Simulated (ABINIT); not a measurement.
# SnSe2 (P-3m1): G0W0 in ABINIT against the plane-wave cutoff, part 2 of 2

Aim: move the plane-wave cutoff of a G0W0 run on SnSe2 (P-3m1) over a wide range.

ABINIT 10.8.3; PBE and many-body steps on it, plane waves. Known limits of the many-body steps: not at the basis limit; exchange with frozen shells missing; no spin-orbit coupling; coarse k mesh.

So far. Step 5 (Empty states on the mesh, 3×3×2 mesh, 122 bands): On this mesh the gap is 1.062 eV. Step 6 (Screening, 3×3×2 mesh, 112 bands, screening to 130.6 eV): Local fields lower ε∞ by 12 %. On a Γ-centred mesh this coarse the value itself is usually too large, while a short band sum pulls it down.

## 8. Screening, 3×3×2 mesh, 112 bands, screening to 130.6 eV

This step: RPA screening on PBE, plane waves, norm-conserving pseudopotentials.

Input file run.abi:

```
acell 3*1.0 Angstrom
rprim 
  3.810999999987 0.000000000003 0.000000000000
  -1.905499999996 3.300422813810 0.000000000000
  0.000000000000 0.000000000000 6.136000000000
ntypat 2
znucl 50 34
natom 3
typat 1 2 2
xred 
  0.000000000000 0.000000000000 0.000000000000
  0.333333333333 0.666666666667 0.249000000000
  0.666666666667 0.333333333333 0.751000000000
pp_dirpath "pseudos"
pseudos "Sn.upf, Se.upf"
ecut 31
ngkpt 3 3 2
nshiftk 1
shiftk 0 0 0
kptopt 1
chksymbreak 0
istwfk *1
occopt 1
irdwfk 1
optdriver 3
nband 112
ecuteps 4.8
inclvkb 2
awtr 1
symchi 1
indata_prefix "in"
outdata_prefix "out"
tmpdata_prefix "tmp"
```

On the command line:

```console
$ OMP_NUM_THREADS=1 mpirun -n 8 abinit run.abi > log
```

Numbers of over 12 decimals in the logs are rounded to 6 here.

The log of the run:

```text
.Version 10.8.3 of ABINIT. v10.8.2 released Aug 2026.

 Symmetries : space group P-3 m 1 (#164); Bravais hP (primitive hexag.)
[... echo of the input left out ...]
== DATASET  1 ==================================================================
-   mpi_nproc: 8, omp_nthreads: 1 (-1 if OMP is not activated)

--- !DatasetInfo
iteration_state: {dtset: 1, }
dimensions: {natom: 3, nkpt: 6, mband: 112, nsppol: 1, nspinor: 1, nspden: 1, mpw: 4341, }
cutoff_energies: {ecut:  31.0, pawecutdg:  -1.0, }
electrons: {nelect:   4.60000000E+01, charge:   0.00000000E+00, occopt:   1.00000000E+00, tsmear:   1.00000000E-02, }

 SCREENING: Calculation of the susceptibility and dielectric matrices

 Based on a program developped by R.W. Godby, V. Olevano, G. Onida, and L. Reining.
 Incorporated in ABINIT by V. Olevano, G.-M. Rignanese, and M. Torrent.
.Using double precision arithmetic ; gwpc =  8

[... cell and pseudopotentials left out ...]
--------------------------------------------------------------------------------

 ==== K-mesh for the wavefunctions ====
 Number of points in the irreducible wedge :     6
[... list of points left out ...]
 Together with 12 symmetry operations and time-reversal symmetry
 yields    18 points in the full Brillouin Zone.

 ==== Q-mesh for the screening function ====
 Number of points in the irreducible wedge :     6
[... list of points left out ...]
 Together with 12 symmetry operations and time-reversal symmetry
 yields    18 points in the full Brillouin Zone.

 setmesh: FFT mesh size selected  =    24x   24x   45
          total number of points  =        25920

 vcoul_init : cutoff-mode = AUXILIARY_FUNCTION
 q-points for optical limit:   1
     1)      0.000010    0.000020    0.000030

- screening: taking advantage of time-reversal symmetry
- Maximum band index for partially occupied states nbvw = 23
- Remaining bands to be divided among processors   nbcw = 89
- Number of bands treated by each node ~11

 Number of electrons calculated from density =   46.0000; Expected =   46.0000
 average of density, n =  0.088322
 r_s =    1.3930
 omega_plasma =   28.6675 [eV]

 calculating chi0 at frequencies [eV] :
  1    0.000000E+00    0.000000E+00
  2    0.000000E+00    2.866746E+01

--------------------------------------------------------------------------------
  q-point number  1        q = ( 0.000000, 0.000000, 0.000000) [r.l.u.]
--------------------------------------------------------------------------------
[... chi0 elements left out ...]
 For q-point:  0.000010 0.000020 0.000030
  dielectric constant =  20.1411
  dielectric constant without local fields =  22.9864

  Average fulfillment of the sum rule on Im[epsilon] for q-point    1 :     54.70  [%]
[... wings left out ...]
  q-point number  2        q = ( 0.333333, 0.000000, 0.000000) [r.l.u.]
--------------------------------------------------------------------------------
[... chi0 elements left out ...]
  Average fulfillment of the sum rule on Im[epsilon] for q-point    2 :     60.19  [%]

 [... 4 further q-points ...]
```

Wall time 26 s (8 MPI ranks of Arm Neoverse N1, shared host); peak memory 1.4 GiB; 3.4 min of CPU time.

This step gave:

* ε∞ with local fields, on this mesh, along the program's q direction: 20.14
* the same without local fields: 22.99
* plasma frequency: 28.67 eV
* plane waves in the screening matrix: 263

## 9. 31 Ha

The self-energy is evaluated for the states that the input lists, and the levels follow from it, in one-shot runs by the linearised quasiparticle equation.

This step: G0W0 on PBE, plane waves, norm-conserving pseudopotentials.

run.abi: that of step 8 with these lines changed.

```diff
@@ -24,8 +24,15 @@
 irdwfk 1
-optdriver 3
+optdriver 4
 nband 112
+gwcalctyp 0
+ecutsigx 31
+symsigma 1
+nkptgw 1
+kptgw 
+  0.0000000000 0.0000000000 0.0000000000
+bdgw 
+  21 25
 ecuteps 4.8
-inclvkb 2
-awtr 1
-symchi 1
+irdscr 1
+ppmodel 1
 indata_prefix "in"
```

The log of the run:

```text
.Version 10.8.3 of ABINIT. v10.8.2 released Aug 2026.

 Symmetries : space group P-3 m 1 (#164); Bravais hP (primitive hexag.)
[... echo of the input left out ...]
== DATASET  1 ==================================================================
-   mpi_nproc: 8, omp_nthreads: 1 (-1 if OMP is not activated)

--- !DatasetInfo
iteration_state: {dtset: 1, }
dimensions: {natom: 3, nkpt: 6, mband: 112, nsppol: 1, nspinor: 1, nspden: 1, mpw: 4341, }
cutoff_energies: {ecut:  31.0, pawecutdg:  -1.0, }
electrons: {nelect:   4.60000000E+01, charge:   0.00000000E+00, occopt:   1.00000000E+00, tsmear:   1.00000000E-02, }

 SIGMA: Calculation of the GW corrections

 Based on a program developped by R.W. Godby, V. Olevano, G. Onida, and L. Reining.
 Incorporated in ABINIT by V. Olevano, G.-M. Rignanese, and M. Torrent.
.Using double precision arithmetic ; gwpc =  8

[... cell and pseudopotentials left out ...]
--------------------------------------------------------------------------------

 ==== K-mesh for the wavefunctions ====
 Number of points in the irreducible wedge :     6
[... list of points left out ...]
 Together with 12 symmetry operations and time-reversal symmetry
 yields    18 points in the full Brillouin Zone.

 ==== Q-mesh for screening function ====
 Number of points in the irreducible wedge :     6
[... list of points left out ...]
 Together with 12 symmetry operations and time-reversal symmetry
 yields    18 points in the full Brillouin Zone.

 vcoul_init : cutoff-mode = AUXILIARY_FUNCTION
 q-points for optical limit:   1
     1)      0.000010    0.000020    0.000030
 setmesh: FFT mesh size selected  =    32x   32x   60
          total number of points  =        61440

 Number of electrons calculated from density =   46.0000; Expected =   46.0000
[...]
number of q-points in IBZ                           6
 number of symmetry operations                      12
 number of k-points in BZ                           18
 number of q-points in BZ                           18
 number of frequencies for dSigma/dE                 9
 frequency step for dSigma/dE [eV]                0.25
 number of omega for Sigma on real axis              0
 max omega for Sigma on real axis  [eV]           0.00
 zcut for avoiding poles [eV]                     0.10

 EPSILON^-1 parameters (SCR file):
 dimension of the eps^-1 matrix on file            263
 dimension of the eps^-1 matrix used               263
 number of plane-waves for wavefunctions          4259
 number of bands                                   112
 number of q-points in IBZ                           6
 number of frequencies                               2
 number of real frequencies                          1
 number of imag frequencies                          1

 matrix elements of self-energy operator (all in [eV])

 Perturbative Calculation

--- !SelfEnergy_ee
iteration_state: {dtset: 1, }
kpoint     : [   0.000,    0.000,    0.000, ]
spin       : 1
KS_gap     :    1.061
QP_gap     :    1.881
Delta_QP_KS:    0.820
data: !SigmaeeData |
     Band     E0 <VxcDFT>   SigX SigC(E0)      Z dSigC/dE  Sig(E)    E-E0       E
       21   3.392 -13.958 -17.174   2.328   0.782  -0.278 -14.653  -0.695   2.697
       22   3.392 -13.958 -17.174   2.328   0.782  -0.278 -14.653  -0.695   2.697
       23   3.798 -14.053 -17.417   2.255   0.785  -0.274 -14.923  -0.870   2.927
       24   4.858 -13.169 -10.123  -3.108   0.804  -0.243 -13.219  -0.050   4.809
       25   6.751 -11.002  -7.091  -3.873   0.809  -0.236 -10.971   0.031   6.782

== END DATASET(S) ==============================================================
================================================================================

 -outvars: echo values of variables after computation  --------
           etotal      0.0000000000E+00
            nband         112
             nkpt           6
          spgroup         164
 [... the other variables as echoed above ...]

 Calculation completed.
```

It took 6.3 s on 8 MPI ranks; peak memory 1.1 GiB; 49 s of CPU time.

Numbers from this step:

* G0W0 gap on the points computed: 1.882 eV
* starting gap on the mesh: 1.061 eV
* k of the valence top: 0, 0, 0
* k of the conduction bottom: 0, 0, 0
* Z at the valence top: 0.785
* Z at the conduction bottom: 0.804
* least direct G0W0 gap on the computed points: 1.882 eV

The gap on the mesh goes from 1.06 eV to 1.88 eV, a correction of +0.82 eV.

## 10. Screening, 3×3×2 mesh, 112 bands, screening to 130.6 eV

This step: RPA screening on PBE, plane waves, norm-conserving pseudopotentials.

run.abi: that of step 9 with these lines changed.

```diff
@@ -15,3 +15,3 @@
 pseudos "Sn.upf, Se.upf"
-ecut 31
+ecut 39
 ngkpt 3 3 2
@@ -24,15 +24,8 @@
 irdwfk 1
-optdriver 4
+optdriver 3
 nband 112
-gwcalctyp 0
-ecutsigx 31
-symsigma 1
-nkptgw 1
-kptgw 
-  0.0000000000 0.0000000000 0.0000000000
-bdgw 
-  21 25
 ecuteps 4.8
-irdscr 1
-ppmodel 1
+inclvkb 2
+awtr 1
+symchi 1
 indata_prefix "in"
```

The log of the run:

```text
.Version 10.8.3 of ABINIT. v10.8.2 released Aug 2026.

 Symmetries : space group P-3 m 1 (#164); Bravais hP (primitive hexag.)
[... echo of the input left out ...]
== DATASET  1 ==================================================================
-   mpi_nproc: 8, omp_nthreads: 1 (-1 if OMP is not activated)

--- !DatasetInfo
iteration_state: {dtset: 1, }
dimensions: {natom: 3, nkpt: 6, mband: 112, nsppol: 1, nspinor: 1, nspden: 1, mpw: 6092, }
cutoff_energies: {ecut:  39.0, pawecutdg:  -1.0, }
[...]
--------------------------------------------------------------------------------
[... chi0 elements left out ...]
 For q-point:  0.000010 0.000020 0.000030
  dielectric constant =  20.1596
  dielectric constant without local fields =  23.0074

  Average fulfillment of the sum rule on Im[epsilon] for q-point    1 :     54.59  [%]
[... wings left out ...]
  q-point number  2        q = ( 0.333333, 0.000000, 0.000000) [r.l.u.]
--------------------------------------------------------------------------------
[... chi0 elements left out ...]
  Average fulfillment of the sum rule on Im[epsilon] for q-point    2 :     60.07  [%]

 [... 4 further q-points ...]
```

It took 29 s on 8 MPI ranks; peak memory 1.5 GiB.

This step gave:

```yaml
eps_infinity_with_local_fields_on_this_mesh_along_the_program_s_q_direction: 20.16
the_same_without_local_fields: 23.01
plasma_frequency: 28.67 eV
plane_waves_in_the_screening_matrix: 263
```

## 11. 39 Ha

This step: G0W0 on PBE, plane waves, norm-conserving pseudopotentials.

run.abi: that of step 10 with these lines changed.

```diff
@@ -24,8 +24,15 @@
 irdwfk 1
-optdriver 3
+optdriver 4
 nband 112
+gwcalctyp 0
+ecutsigx 39
+symsigma 1
+nkptgw 1
+kptgw 
+  0.0000000000 0.0000000000 0.0000000000
+bdgw 
+  21 25
 ecuteps 4.8
-inclvkb 2
-awtr 1
-symchi 1
+irdscr 1
+ppmodel 1
 indata_prefix "in"
```

The log of the run:

```text
.Version 10.8.3 of ABINIT. v10.8.2 released Aug 2026.

 Symmetries : space group P-3 m 1 (#164); Bravais hP (primitive hexag.)
[... echo of the input left out ...]
== DATASET  1 ==================================================================
-   mpi_nproc: 8, omp_nthreads: 1 (-1 if OMP is not activated)

--- !DatasetInfo
iteration_state: {dtset: 1, }
dimensions: {natom: 3, nkpt: 6, mband: 112, nsppol: 1, nspinor: 1, nspden: 1, mpw: 6092, }
cutoff_energies: {ecut:  39.0, pawecutdg:  -1.0, }
[...]
23   3.798 -14.046 -17.403   2.249   0.787  -0.271 -14.918  -0.871   2.927
       24   4.861 -13.167 -10.116  -3.112   0.804  -0.244 -13.216  -0.049   4.812
       25   6.747 -11.004  -7.092  -3.874   0.809  -0.237 -10.973   0.030   6.777

== END DATASET(S) ==============================================================
================================================================================

 -outvars: echo values of variables after computation  --------
           etotal      0.0000000000E+00
            nband         112
             nkpt           6
          spgroup         164
 [... the other variables as echoed above ...]

 Calculation completed.
```

Elapsed: 7 s, on 8 MPI ranks; peak memory 1.3 GiB; 56 s of CPU time.

This step gave:

```yaml
g0w0_gap_on_the_points_computed: 1.885 eV
starting_gap_on_the_mesh: 1.063 eV
k_of_the_valence_top: 0, 0, 0
k_of_the_conduction_bottom: 0, 0, 0
least_direct_g0w0_gap_on_the_computed_points: 1.885 eV
```

Against the run before, the gap moves by +0.003 eV.

## 12. Screening, 3×3×2 mesh, 112 bands, screening to 130.6 eV

This step: RPA screening on PBE, plane waves, norm-conserving pseudopotentials.

run.abi: that of step 11 with these lines changed.

```diff
@@ -15,3 +15,3 @@
 pseudos "Sn.upf, Se.upf"
-ecut 39
+ecut 49
 ngkpt 3 3 2
@@ -24,15 +24,8 @@
 irdwfk 1
-optdriver 4
+optdriver 3
 nband 112
-gwcalctyp 0
-ecutsigx 39
-symsigma 1
-nkptgw 1
-kptgw 
-  0.0000000000 0.0000000000 0.0000000000
-bdgw 
-  21 25
 ecuteps 4.8
-irdscr 1
-ppmodel 1
+inclvkb 2
+awtr 1
+symchi 1
 indata_prefix "in"
```

The log of the run:

```text
.Version 10.8.3 of ABINIT. v10.8.2 released Aug 2026.

 Symmetries : space group P-3 m 1 (#164); Bravais hP (primitive hexag.)
[... echo of the input left out ...]
== DATASET  1 ==================================================================
-   mpi_nproc: 8, omp_nthreads: 1 (-1 if OMP is not activated)

--- !DatasetInfo
iteration_state: {dtset: 1, }
dimensions: {natom: 3, nkpt: 6, mband: 112, nsppol: 1, nspinor: 1, nspden: 1, mpw: 8557, }
cutoff_energies: {ecut:  49.0, pawecutdg:  -1.0, }
[...]
--------------------------------------------------------------------------------
[... chi0 elements left out ...]
 For q-point:  0.000010 0.000020 0.000030
  dielectric constant =  20.1611
  dielectric constant without local fields =  23.0091

  Average fulfillment of the sum rule on Im[epsilon] for q-point    1 :     54.59  [%]
[... wings left out ...]
  q-point number  2        q = ( 0.333333, 0.000000, 0.000000) [r.l.u.]
--------------------------------------------------------------------------------
[... chi0 elements left out ...]
  Average fulfillment of the sum rule on Im[epsilon] for q-point    2 :     60.07  [%]

 [... 4 further q-points ...]
```

The job ended after 34 s (8 MPI ranks; peak memory 1.8 GiB).

This step gave:

```yaml
eps_infinity_with_local_fields_on_this_mesh_along_the_program_s_q_direction: 20.16
the_same_without_local_fields: 23.01
plasma_frequency: 28.67 eV
plane_waves_in_the_screening_matrix: 263
```

## 13. 49 Ha

This step: G0W0 on PBE, plane waves, norm-conserving pseudopotentials.

run.abi: that of step 12 with these lines changed.

```diff
@@ -24,8 +24,15 @@
 irdwfk 1
-optdriver 3
+optdriver 4
 nband 112
+gwcalctyp 0
+ecutsigx 49
+symsigma 1
+nkptgw 1
+kptgw 
+  0.0000000000 0.0000000000 0.0000000000
+bdgw 
+  21 25
 ecuteps 4.8
-inclvkb 2
-awtr 1
-symchi 1
+irdscr 1
+ppmodel 1
 indata_prefix "in"
```

The log of the run:

```text
.Version 10.8.3 of ABINIT. v10.8.2 released Aug 2026.

 Symmetries : space group P-3 m 1 (#164); Bravais hP (primitive hexag.)
[... echo of the input left out ...]
== DATASET  1 ==================================================================
-   mpi_nproc: 8, omp_nthreads: 1 (-1 if OMP is not activated)

--- !DatasetInfo
iteration_state: {dtset: 1, }
dimensions: {natom: 3, nkpt: 6, mband: 112, nsppol: 1, nspinor: 1, nspden: 1, mpw: 8557, }
cutoff_energies: {ecut:  49.0, pawecutdg:  -1.0, }
[...]
23   3.798 -14.046 -17.403   2.249   0.787  -0.271 -14.918  -0.871   2.927
       24   4.861 -13.167 -10.117  -3.112   0.804  -0.244 -13.217  -0.050   4.811
       25   6.747 -11.004  -7.094  -3.874   0.809  -0.237 -10.975   0.029   6.776

== END DATASET(S) ==============================================================
================================================================================

 -outvars: echo values of variables after computation  --------
           etotal      0.0000000000E+00
            nband         112
             nkpt           6
          spgroup         164
 [... the other variables as echoed above ...]

 Calculation completed.
```

The job ended after 7.6 s (8 MPI ranks; peak memory 1.5 GiB).

Numbers from this step:

* G0W0 gap on the points computed: 1.884 eV
* starting gap on the mesh: 1.062 eV
* k of the valence top: 0, 0, 0
* k of the conduction bottom: 0, 0, 0
* least direct G0W0 gap on the computed points: 1.884 eV

Against the run before, the gap moves by −0.001 eV.

## 14. The runs together

Times are wall times on 8 MPI ranks of Arm Neoverse N1, shared host, good to a factor of about two. A run's time includes the screening step that it read.

```
  run   mesh  bands  screening cutoff (eV)  DFT gap (eV)  gap on the mesh (eV)  direct (eV)  ε∞ used  time
23 Ha  3×3×2    112                  130.6         1.006                 1.834        1.834    20.64  24 s
31 Ha  3×3×2    112                  130.6         1.061                 1.882        1.882    20.14  32 s
39 Ha  3×3×2    112                  130.6         1.063                 1.885        1.885    20.16  36 s
49 Ha  3×3×2    112                  130.6         1.062                 1.884        1.884    20.16  41 s
```

## 15. Results

| Item | Value |
| --- | --- |
| 23 Ha | 1.834 eV |
| 31 Ha | 1.882 eV |
| 39 Ha | 1.885 eV |
| 49 Ha | 1.884 eV |
| known limits | not at the basis limit; exchange with frozen shells missing; no spin-orbit coupling; coarse k mesh |

What this shows: The setting moved: plane-wave cutoff. From 23 Ha to 49 Ha the gap moves by +0.05 eV. It holds to 0.03 eV from 31 Ha on. Bands and screening cutoff are coupled, so a series along one setting does not show full convergence. Bands and cutoff are finite, so the gap is not at the basis limit. The miss can reach some tenths of an eV and take either sign; the mesh is an error of its own. In the G0W0 runs levels were corrected at 1 k point alone, so a gap called «on the mesh» is the least over those, and an edge elsewhere would be missed. The 3×3×2 mesh is coarse for this cell, which bears on the long-range parts of exchange and screening. The norm-conserving file of at least one element keeps a d shell over frozen s and p shells of the same row. Exchange with those shells is missing from the self-energy, an error of 0.3 to 0.9 eV in cases checked, whose sign depends on which edge lies on those atoms. The many-body steps are scalar-relativistic: spin-orbit coupling is not in them.

[Paths, hosts, dates, memory and timing lines, banners, echoed tables and standing remarks are left out of the program output.]

[Logs are printed without paths, hosts, clocks, repeated set-up lines and the standing remarks that a program may print on its own settings, such as how far it seeks lower states.]

[Runs of the session that timed out or met a known fault of the program may be left out.]

[Hosts, paths, dates, database ids (printed as entryN), source tags and the programs' standing remarks are cut or masked in the printed files.]

[G0W0 gaps are taken among the corrected bands and points alone; a level outside them can change the order at an edge.]

[Where the unnamed code stands beside ABINIT at settings called matched, ABINIT's density can come from a denser mesh and the files from another edition; pairs whose starting gaps differed by over 0.03 eV were left out, so agreement reads better than it is.]
